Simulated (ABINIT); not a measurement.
# Excitons of LiF (Griceite) on ever denser meshes, part 2 of 3

Aim: follow the lowest exciton of LiF (Griceite) as the mesh is refined.

ABINIT 10.8.3; PBE and many-body steps on it, plane waves. Known limits of the many-body steps: not at the basis limit; bindings not settled in the k mesh.

So far. Step 5 (Excitons): The lowest state lies at 11.159 eV, 2.202 eV under the direct gap. Step 6 (Triplet (no exchange term)): The lowest triplet lies at 10.988 eV; without spin-orbit coupling triplets are dark, so no spectrum is read.

## Step 7: Beyond Tamm-Dancoff

Level of this step: Bethe-Salpeter equation on PBE with a scissors shift, plane waves, norm-conserving pseudopotentials (ABINIT).

Input file run.abi:

```
acell 3*1.0 Angstrom
rprim 
  0.000000000000 2.014000000000 2.014000000000
  2.014000000000 0.000000000000 2.014000000000
  2.014000000000 2.014000000000 -0.000000000000
ntypat 2
znucl 3 9
natom 2
typat 1 2
xred 
  0.000000000000 0.000000000000 0.000000000000
  0.500000000000 0.500000000000 0.500000000000
pp_dirpath "pseudos"
pseudos "Li.upf, F.upf"
ecut 36
ngkpt 8 8 8
nshiftk 1
shiftk 0 0 0
kptopt 1
chksymbreak 0
istwfk *1
occopt 1
irdwfk 1
optdriver 99
bs_calctype 1
mbpt_sciss 4.246 eV
bs_loband 3
nband 7
bs_exchange_term 1
bs_coulomb_term 11
bs_coupling 1
bs_algorithm 1
bs_freq_mesh 0 17 0.1 eV
zcut 0.15 eV
ecuteps 4
ecutwfn 18
inclvkb 2
irdscr 1
indata_prefix "in"
outdata_prefix "out"
tmpdata_prefix "tmp"
```

Launch:

```bash
$ OMP_NUM_THREADS=1 mpirun -n 8 abinit run.abi > log
```

Numbers of over 12 decimals in the logs are rounded to 6 here.

The program printed:

```text
.Version 10.8.3 of ABINIT. v10.8.2 released Aug 2026.

 Symmetries : space group Fm -3 m (#225); Bravais cF (face-center cubic)
[... echo of the input left out ...]
== DATASET  1 ==================================================================
-   mpi_nproc: 8, omp_nthreads: 1 (-1 if OMP is not activated)

--- !DatasetInfo
iteration_state: {dtset: 1, }
dimensions: {natom: 2, nkpt: 29, mband: 7, nsppol: 1, nspinor: 1, nspden: 1, mpw: 415, }
cutoff_energies: {ecut:  18.0, pawecutdg:  -1.0, }
electrons: {nelect:   1.00000000E+01, charge:   0.00000000E+00, occopt:   1.00000000E+00, tsmear:   1.00000000E-02, }

 Exciton: Calculation of dielectric properties by solving the Bethe-Salpeter equation
 in frequency domain and reciprocal space on a transitions basis set.
 Based on a program developed by L. Reining, V. Olevano, F. Sottile,
 S. Albrecht, and G. Onida. Incorporated in ABINIT by M. Giantomassi.

.Using double precision arithmetic ; gwpc =  8

[... cell and pseudopotentials left out ...]
--------------------------------------------------------------------------------

 ==== K-mesh for the wavefunctions ====
 Number of points in the irreducible wedge :    29
[... list of points left out ...]
 Together with 48 symmetry operations and time-reversal symmetry
 yields   512 points in the full Brillouin Zone.

 ==== Q-mesh for the screening function ====
 Number of points in the irreducible wedge :    29
[... list of points left out ...]
 Together with 48 symmetry operations and time-reversal symmetry
 yields   512 points in the full Brillouin Zone.

 vcoul_init : cutoff-mode = AUXILIARY_FUNCTION
 q-points for optical limit:   1
     1)      0.000010    0.000020    0.000030
 setmesh: FFT mesh size selected  =    15x   15x   15
[...]
q = (  0.000000  0.000000  0.699436) [r.l.u.]
 q = (  0.000000  0.605729  0.605729) [r.l.u.]
 q = (  0.605729  0.000000  0.605729) [r.l.u.]
 q = (  0.605729  0.605729  0.000000) [r.l.u.]
 Number of electrons calculated from density =    9.9789; Expected =   10.0000
 average of density, n =  0.090506
 r_s =    1.3817
 omega_plasma =   29.0199 [eV]

. Writing resonant excitonic Hamiltonian on file out_BSR; file size=   0.07 [Gb].
. Writing coupling excitonic Hamiltonian on file out_BSC; file size=   0.07 [Gb].
. Direct diagonalization of the full excitonic Hamiltonian, Matrix size= 6144
. Using LAPACK sequential version to solve FHv = ev with H positive definite.
 First excitonic eigenvalue:   11.16 [eV].
 Last  excitonic eigenvalue:   27.21 [eV].

 GW  direct gap      13.36  0.00 [eV]
 EXC direct gap      11.16  0.00 [eV]
 EXC binding energy   2.20  0.00 [eV]

 Excitonic eigenvalues up to the GW energy gap [eV]
*** ( 11.16  0.00)
*** ( 11.20  0.00)
*** ( 11.20  0.00)
[...]
*** ( 13.34  0.00)
*** ( 13.35  0.00)

 Macroscopic dielectric function:
 omega [eV] <KS_RPA_nlf>  <GW_RPA_nlf>  <BSE>
   0.0000   1.6222   0.0000   1.4692   0.0000   1.5948  -0.0000
   0.1000   1.6222   0.0001   1.4692   0.0000   1.5948   0.0001
   0.2000   1.6223   0.0002   1.4692   0.0001   1.5949   0.0002
[...]
0.8000   1.6246   0.0009   1.4702   0.0004   1.5970   0.0008
   0.9000   1.6253   0.0011   1.4705   0.0004   1.5976   0.0009

 Writing KS-RPA macroscopic dielectric function without local fields to file: out_RPA_NLF_MDF
 Writing GW-RPA macroscopic dielectric function without local fields to file: out_GW_NLF_MDF
 Writing EXC Macroscopic dielectric function to file: out_EXC_MDF

== END DATASET(S) ==============================================================
================================================================================

 -outvars: echo values of variables after computation  --------
           etotal      0.0000000000E+00
            nband           7
             nkpt          29
          spgroup         225
 [... the other variables as echoed above ...]

 Calculation completed.
```

Elapsed: 20 min, on 8 MPI ranks of Arm Neoverse V1, shared host; peak memory 1.8 GiB; 2.6 h of CPU time.

This step gave:

| Property | Result |
| --- | --- |
| direct gap of the transition levels | 13.36 eV |
| transitions in the window | 3072 |
| lowest state | 11.16 eV |
| binding of the lowest state below the direct gap | 2.201 eV |
| Coulomb term of one mesh cell | 1.024 eV |

The lowest state lies at 11.160 eV, 2.201 eV under the direct gap.

The ε₂ has structure finer than the step of the table below, so its rows give means over 0.5 eV, whole bins alone (the curve runs from 0 to 16.9 eV). Peaks (eV: height): BSE 11.20: 9.65, 13.00: 1.84; no electron-hole interaction 15.30: 2.46, 16.00: 3.75; Kohn-Sham, no shift 11.00: 2.42, 11.70: 3.84, 12.70: 1.79, 14.20: 1.27.

Mean over the three Cartesian directions of q; broadening 0.15 eV; transition window only. Limits: finite bands, cutoff and mesh. ε₂ against photon energy; means over each step:

```csv
photon energy (eV),BSE,no electron-hole interaction,"Kohn-Sham, no shift"
0.5,5.0e-4,2.2e-4,5.8e-4
1.0,0.00108,4.7e-4,0.00118
1.5,0.00162,7.3e-4,0.00180
2.0,0.00222,9.8e-4,0.00246
2.5,0.00286,0.00124,0.00317
3.0,0.00357,0.00152,0.00396
3.5,0.00436,0.00183,0.00490
4.0,0.00529,0.00215,0.00592
4.5,0.00634,0.00250,0.00715
5.0,0.00762,0.00289,0.00864
5.5,0.00917,0.00330,0.0105
6.0,0.0111,0.00380,0.0129
6.5,0.0136,0.00434,0.0161
7.0,0.0170,0.00498,0.0205
7.5,0.0216,0.00572,0.0272
8.0,0.0283,0.00660,0.0385
8.5,0.0388,0.00765,0.0630
9.0,0.0568,0.00892,0.170
9.5,0.0921,0.0105,0.531
10.0,0.181,0.0125,0.872
10.5,0.552,0.0152,1.23
11.0,4.73,0.0189,2.10
11.5,2.88,0.0243,2.33
12.0,0.587,0.0328,2.47
12.5,0.975,0.0486,1.41
13.0,1.50,0.0985,1.64
13.5,0.959,0.303,1.39
14.0,0.895,0.731,0.922
14.5,0.915,1.04,0.769
15.0,0.870,1.73,0.789
15.5,0.869,1.86,0.565
16.0,0.858,3.03,0.758
16.5,0.674,1.64,1.10
```

## Step 8: RPA with local fields (no direct term)

Changes to run.abi since step 7:

```diff
@@ -29,6 +29,6 @@
 bs_exchange_term 1
-bs_coulomb_term 11
-bs_coupling 1
-bs_algorithm 1
-bs_freq_mesh 0 17 0.1 eV
+bs_coulomb_term 0
+bs_coupling 0
+bs_algorithm 2
+bs_freq_mesh 0 19 0.1 eV
 zcut 0.15 eV
@@ -38,2 +38,4 @@
 irdscr 1
+bs_haydock_niter 300
+bs_haydock_tol -0.02 0
 indata_prefix "in"
```

The program printed:

```text
.Version 10.8.3 of ABINIT. v10.8.2 released Aug 2026.

 Symmetries : space group Fm -3 m (#225); Bravais cF (face-center cubic)
[... echo of the input left out ...]
== DATASET  1 ==================================================================
-   mpi_nproc: 8, omp_nthreads: 1 (-1 if OMP is not activated)

--- !DatasetInfo
iteration_state: {dtset: 1, }
dimensions: {natom: 2, nkpt: 29, mband: 7, nsppol: 1, nspinor: 1, nspden: 1, mpw: 415, }
cutoff_energies: {ecut:  18.0, pawecutdg:  -1.0, }
[...]
0.1000   1.6222   0.0001   1.4692   0.0000   1.4646   0.0000
   0.2000   1.6223   0.0002   1.4692   0.0001   1.4647   0.0001
[...]
0.8000   1.6246   0.0009   1.4702   0.0004   1.4656   0.0004
   0.9000   1.6253   0.0011   1.4705   0.0004   1.4659   0.0004

== END DATASET(S) ==============================================================
================================================================================

 -outvars: echo values of variables after computation  --------
           etotal      0.0000000000E+00
            nband           7
             nkpt          29
          spgroup         225
 [... the other variables as echoed above ...]

 Calculation completed.
```

Run time: 3.4 s. Hardware: 8 MPI ranks; peak memory 0.67 GiB.

This step gave:

```yaml
direct_gap_of_the_transition_levels: 13.36 eV
transitions_in_the_window: 3072
```

The ε₂ has structure finer than the step of the table below, so its rows give means over 0.5 eV, whole bins alone (the curve runs from 0 to 18.9 eV). Peaks (eV: height): BSE 15.30: 2.25, 16.00: 3.63, 17.00: 1.97, 18.50: 1.36; no electron-hole interaction 15.30: 2.46, 16.00: 3.75, 17.00: 1.88, 18.50: 1.21; Kohn-Sham, no shift 11.00: 2.42, 11.70: 3.84, 12.70: 1.79, 14.20: 1.27, 17.00: 2.59.

Mean over the three Cartesian directions of q; broadening 0.15 eV; transition window only. Limits: finite bands, cutoff and mesh. Table of ε₂ by photon energy; means over each step:

```csv
photon energy (eV),BSE,no electron-hole interaction,"Kohn-Sham, no shift"
0.5,2.2e-4,2.2e-4,5.8e-4
1.0,4.7e-4,4.7e-4,0.00118
1.5,7.3e-4,7.3e-4,0.00180
2.0,9.8e-4,9.8e-4,0.00246
2.5,0.00122,0.00124,0.00317
3.0,0.00147,0.00152,0.00396
3.5,0.00177,0.00183,0.00490
4.0,0.00208,0.00215,0.00592
4.5,0.00242,0.00250,0.00715
5.0,0.00278,0.00289,0.00864
5.5,0.00320,0.00330,0.0105
6.0,0.00370,0.00380,0.0129
6.5,0.00420,0.00434,0.0161
7.0,0.00480,0.00498,0.0205
7.5,0.00549,0.00572,0.0272
8.0,0.00632,0.00660,0.0385
8.5,0.00730,0.00765,0.0630
9.0,0.00850,0.00892,0.170
9.5,0.00998,0.0105,0.531
10.0,0.0118,0.0125,0.872
10.5,0.0143,0.0152,1.23
11.0,0.0177,0.0189,2.10
11.5,0.0225,0.0243,2.33
12.0,0.0300,0.0328,2.47
12.5,0.0437,0.0486,1.41
13.0,0.0857,0.0985,1.64
13.5,0.252,0.303,1.39
14.0,0.603,0.731,0.922
14.5,0.871,1.04,0.769
15.0,1.45,1.73,0.789
15.5,1.69,1.86,0.565
16.0,2.91,3.03,0.758
16.5,1.86,1.64,1.10
17.0,1.63,1.56,2.20
17.5,1.79,1.61,1.48
18.0,1.15,1.00,0.920
18.5,1.07,0.956,0.527
```

## Step 9: Dielectric constant by perturbation theory

The response to a uniform field gives ε∞, a yardstick for the screening that GW builds on its mesh.

This step: DFT, PBE, linear response to an electric field, plane waves, norm-conserving pseudopotentials.

Input file run.abi:

```
acell 3*1.0 Angstrom
rprim 
  0.000000000000 2.014000000000 2.014000000000
  2.014000000000 0.000000000000 2.014000000000
  2.014000000000 2.014000000000 -0.000000000000
ntypat 2
znucl 3 9
natom 2
typat 1 2
xred 
  0.000000000000 0.000000000000 0.000000000000
  0.500000000000 0.500000000000 0.500000000000
pp_dirpath "pseudos"
pseudos "Li.upf, F.upf"
ecut 36
ngkpt 10 10 10
nshiftk 1
shiftk 0.5 0.5 0.5
chksymbreak 0
ndtset 3
nband 5
occopt 1
istwfk *1
nstep 60
tolwfr1 1e-18
iscf2 -3
rfelfd2 2
kptopt2 2
getwfk2 1
tolwfr2 1e-18
rfelfd3 3
kptopt3 2
getwfk3 1
getddk3 2
tolvrs3 1e-08
rfdir 1 1 1
nqpt2 1
nqpt3 1
qpt 0 0 0
prtwf3 0
prtden 0
optforces1 0
optstress1 0
kptopt1 1
indata_prefix "in"
outdata_prefix "out"
tmpdata_prefix "tmp"
```

The program printed:

```text
.Version 10.8.3 of ABINIT. v10.8.2 released Aug 2026.

 DATASET    1 : space group Fm -3 m (#225); Bravais cF (face-center cubic)
[... echo of the input left out ...]
== DATASET  1 ==================================================================
-   mpi_nproc: 8, omp_nthreads: 1 (-1 if OMP is not activated)

--- !DatasetInfo
iteration_state: {dtset: 1, }
dimensions: {natom: 2, nkpt: 110, mband: 5, nsppol: 1, nspinor: 1, nspden: 1, mpw: 1151, }
cutoff_energies: {ecut:  36.0, pawecutdg:  -1.0, }
[...]
(from electric field response)
   if specified in the inputs, charge neutrality has been imposed
     j1       j2             matrix element
  dir pert dir pert     real part    imaginary part

[...]
2    2   3    4        -0.0000000000         0.0000000000
   3    2   3    4        -1.0519402694         0.0000000000

== END DATASET(S) ==============================================================
================================================================================

 -outvars: echo values of variables after computation  --------
          spgroup         225
 [... the other variables as echoed above ...]

 Calculation completed.
```

Run time: 45 s. Hardware: 8 MPI ranks; peak memory 0.66 GiB; 5.9 min of CPU time.

The field response gives a mean ε∞ of 2.05, which the model screening below takes as its input.

## Step 10: Model screening

This step: Bethe-Salpeter equation on PBE with a scissors shift, plane waves, norm-conserving pseudopotentials.

Input file run.abi:

```
acell 3*1.0 Angstrom
rprim 
  0.000000000000 2.014000000000 2.014000000000
  2.014000000000 0.000000000000 2.014000000000
  2.014000000000 2.014000000000 -0.000000000000
ntypat 2
znucl 3 9
natom 2
typat 1 2
xred 
  0.000000000000 0.000000000000 0.000000000000
  0.500000000000 0.500000000000 0.500000000000
pp_dirpath "pseudos"
pseudos "Li.upf, F.upf"
ecut 36
ngkpt 8 8 8
nshiftk 1
shiftk 0 0 0
kptopt 1
chksymbreak 0
istwfk *1
occopt 1
irdwfk 1
optdriver 99
bs_calctype 1
mbpt_sciss 4.246 eV
bs_loband 3
nband 7
bs_exchange_term 1
bs_coulomb_term 21
bs_coupling 0
bs_algorithm 2
bs_freq_mesh 0 19 0.1 eV
zcut 0.15 eV
ecuteps 4
ecutwfn 18
inclvkb 2
mdf_epsinf 2.05
irdden 1
bs_haydock_niter 300
bs_haydock_tol -0.02 0
indata_prefix "in"
outdata_prefix "out"
tmpdata_prefix "tmp"
```

The program printed:

```text
.Version 10.8.3 of ABINIT. v10.8.2 released Aug 2026.

 Symmetries : space group Fm -3 m (#225); Bravais cF (face-center cubic)
[... echo of the input left out ...]
== DATASET  1 ==================================================================
-   mpi_nproc: 8, omp_nthreads: 1 (-1 if OMP is not activated)

--- !DatasetInfo
iteration_state: {dtset: 1, }
dimensions: {natom: 2, nkpt: 29, mband: 7, nsppol: 1, nspinor: 1, nspden: 1, mpw: 415, }
cutoff_energies: {ecut:  18.0, pawecutdg:  -1.0, }
[...]
0.1000   1.6222   0.0001   1.4692   0.0000   1.5888   0.0001
   0.2000   1.6223   0.0002   1.4692   0.0001   1.5889   0.0002
[...]
0.8000   1.6246   0.0009   1.4702   0.0004   1.5909   0.0008
   0.9000   1.6253   0.0011   1.4705   0.0004   1.5915   0.0009

== END DATASET(S) ==============================================================
================================================================================

 -outvars: echo values of variables after computation  --------
           etotal      0.0000000000E+00
            nband           7
             nkpt          29
          spgroup         225
 [... the other variables as echoed above ...]

 Calculation completed.
```

The job ended after 28 s (8 MPI ranks; peak memory 0.71 GiB; 3.7 min of CPU time).

This step gave:

- direct gap of the transition levels: 13.36 eV
- transitions in the window: 3072
- Coulomb term of one mesh cell: 0.9822 eV

The ε₂ has structure finer than the step of the table below, so its rows give means over 0.5 eV, whole bins alone (the curve runs from 0 to 18.9 eV). Peaks (eV: height): BSE 11.30: 9.43, 13.00: 1.89; no electron-hole interaction 15.30: 2.46, 16.00: 3.75, 17.00: 1.88, 18.50: 1.21; Kohn-Sham, no shift 11.00: 2.42, 11.70: 3.84, 12.70: 1.79, 14.20: 1.27, 17.00: 2.59.

Mean over the three Cartesian directions of q; broadening 0.15 eV; transition window only. Limits: finite bands, cutoff and mesh; exciton not shown settled in the k mesh. The ε₂ by photon energy; means over each step:

```csv
photon energy (eV),BSE,no electron-hole interaction,"Kohn-Sham, no shift"
0.5,5.0e-4,2.2e-4,5.8e-4
1.0,0.001,4.7e-4,0.00118
1.5,0.00157,7.3e-4,0.00180
2.0,0.00213,9.8e-4,0.00246
2.5,0.00274,0.00124,0.00317
3.0,0.00343,0.00152,0.00396
3.5,0.00418,0.00183,0.00490
4.0,0.00505,0.00215,0.00592
4.5,0.00606,0.00250,0.00715
5.0,0.00727,0.00289,0.00864
5.5,0.00872,0.00330,0.0105
6.0,0.0105,0.00380,0.0129
6.5,0.0129,0.00434,0.0161
7.0,0.0159,0.00498,0.0205
7.5,0.0201,0.00572,0.0272
8.0,0.0261,0.00660,0.0385
8.5,0.0353,0.00765,0.0630
9.0,0.0505,0.00892,0.170
9.5,0.0791,0.0105,0.531
10.0,0.145,0.0125,0.872
10.5,0.374,0.0152,1.23
11.0,2.74,0.0189,2.10
11.5,4.71,0.0243,2.33
12.0,0.712,0.0328,2.47
12.5,0.972,0.0486,1.41
13.0,1.51,0.0985,1.64
13.5,1.03,0.303,1.39
14.0,0.963,0.731,0.922
14.5,0.844,1.04,0.769
15.0,0.890,1.73,0.789
15.5,0.821,1.86,0.565
16.0,0.853,3.03,0.758
16.5,0.696,1.64,1.10
17.0,0.471,1.56,2.20
17.5,0.487,1.61,1.48
18.0,0.637,1.00,0.920
18.5,0.769,0.956,0.527
```

## Step 11: Empty states on the mesh, 10×10×10 mesh, 19 bands

This step: DFT, PBE, plane waves, norm-conserving pseudopotentials.

Input file run.abi:

```
acell 3*1.0 Angstrom
rprim 
  0.000000000000 2.014000000000 2.014000000000
  2.014000000000 0.000000000000 2.014000000000
  2.014000000000 2.014000000000 -0.000000000000
ntypat 2
znucl 3 9
natom 2
typat 1 2
xred 
  0.000000000000 0.000000000000 0.000000000000
  0.500000000000 0.500000000000 0.500000000000
pp_dirpath "pseudos"
pseudos "Li.upf, F.upf"
ecut 36
ngkpt 10 10 10
nshiftk 1
shiftk 0.11 0.21 0.31
kptopt 3
chksymbreak 0
iscf -2
irdden 1
istwfk *1
nband 19
nbdbuf 4
tolwfr 1e-09
nstep 60
prtvol 0
indata_prefix "in"
outdata_prefix "out"
tmpdata_prefix "tmp"
```

The program printed:

```text
.Version 10.8.3 of ABINIT. v10.8.2 released Aug 2026.

 Symmetries : space group Fm -3 m (#225); Bravais cF (face-center cubic)
[... echo of the input left out ...]
== DATASET  1 ==================================================================
-   mpi_nproc: 8, omp_nthreads: 1 (-1 if OMP is not activated)

--- !DatasetInfo
iteration_state: {dtset: 1, }
dimensions: {natom: 2, nkpt: 1000, mband: 19, nsppol: 1, nspinor: 1, nspden: 1, mpw: 1157, }
cutoff_energies: {ecut:  36.0, pawecutdg:  -1.0, }
[...]
-1.53678   -0.76681   -0.03646   -0.03599   -0.03584    0.29998    0.83045    0.83190
   0.84298    0.85836    0.87321    0.87633    0.97958    1.12582    1.12824    1.61265
   1.61509    1.61607    1.75478
 prteigrs : prtvol=0 or 1, do not print more k-points.

== END DATASET(S) ==============================================================
================================================================================

 -outvars: echo values of variables after computation  --------
            nband          19
             nkpt        1000
          spgroup         225
 [... the other variables as echoed above ...]

 Calculation completed.
```

Elapsed: 35 s, on 8 MPI ranks; peak memory 0.77 GiB.

Numbers from this step:

```
gap                                                           : 9.138 eV
k of the valence top                                          : 0.011, 0.021, 0.031
k of the conduction bottom                                    : 0.011, 0.021, 0.031
least direct gap                                              : 9.138 eV
k points computed                                             : 1000
lowest point of the top converged band, above the valence top : 31.68 eV
```

On this mesh the gap is 9.138 eV.

## Step 12: Denser, shifted k mesh (10×10×10)

This step: Bethe-Salpeter equation on PBE with a scissors shift, plane waves, norm-conserving pseudopotentials.

Changes to run.abi since step 11:

```diff
@@ -20,10 +20,23 @@
 chksymbreak 0
-iscf -2
+istwfk *1
+occopt 1
+irdwfk 1
+optdriver 99
+bs_calctype 1
+mbpt_sciss 4.246 eV
+bs_loband 3
+nband 7
+bs_exchange_term 1
+bs_coulomb_term 21
+bs_coupling 0
+bs_algorithm 2
+bs_freq_mesh 0 19 0.1 eV
+zcut 0.15 eV
+ecuteps 3
+ecutwfn 18
+inclvkb 2
+mdf_epsinf 2.05
 irdden 1
-istwfk *1
-nband 19
-nbdbuf 4
-tolwfr 1e-09
-nstep 60
-prtvol 0
+bs_haydock_niter 300
+bs_haydock_tol -0.02 0
 indata_prefix "in"
```

The program printed:

```text
.Version 10.8.3 of ABINIT. v10.8.2 released Aug 2026.

 Symmetries : space group Fm -3 m (#225); Bravais cF (face-center cubic)
[... echo of the input left out ...]
== DATASET  1 ==================================================================
-   mpi_nproc: 8, omp_nthreads: 1 (-1 if OMP is not activated)

--- !DatasetInfo
iteration_state: {dtset: 1, }
dimensions: {natom: 2, nkpt: 1000, mband: 7, nsppol: 1, nspinor: 1, nspden: 1, mpw: 413, }
cutoff_energies: {ecut:  18.0, pawecutdg:  -1.0, }
[...]
0.1000   1.6223   0.0001   1.4692   0.0000   1.6215   0.0001
   0.2000   1.6224   0.0002   1.4693   0.0001   1.6216   0.0002
[...]
0.8000   1.6248   0.0009   1.4702   0.0004   1.6240   0.0009
   0.9000   1.6254   0.0011   1.4705   0.0004   1.6246   0.0011

== END DATASET(S) ==============================================================
================================================================================

 -outvars: echo values of variables after computation  --------
           etotal      0.0000000000E+00
            nband           7
             nkpt        1000
          spgroup         225
 [... the other variables as echoed above ...]

 Calculation completed.
```

The job ended after 2 min (8 MPI ranks; peak memory 2.9 GiB).

This step gave:

```
direct gap of the transition levels : 13.38 eV
transitions in the window           : 6000
Coulomb term of one mesh cell       : 0.7858 eV
```

(Continued in part 3 of 3.)

[Paths, hosts, dates, memory and timing lines, banners, echoed tables and standing remarks are left out of the program output.]

[Logs are printed without paths, hosts, clocks, repeated set-up lines and the standing remarks that a program may print on its own settings, such as how far it seeks lower states.]

[Runs of the session that timed out or met a known fault of the program may be left out.]

[Hosts, paths, dates, database ids (printed as entryN), source tags and the programs' standing remarks are cut or masked in the printed files.]

[G0W0 gaps are taken among the corrected bands and points alone; a level outside them can change the order at an edge.]

[Where the unnamed code stands beside ABINIT at settings called matched, ABINIT's density can come from a denser mesh and the files from another edition; pairs whose starting gaps differed by over 0.03 eV were left out, so agreement reads better than it is.]
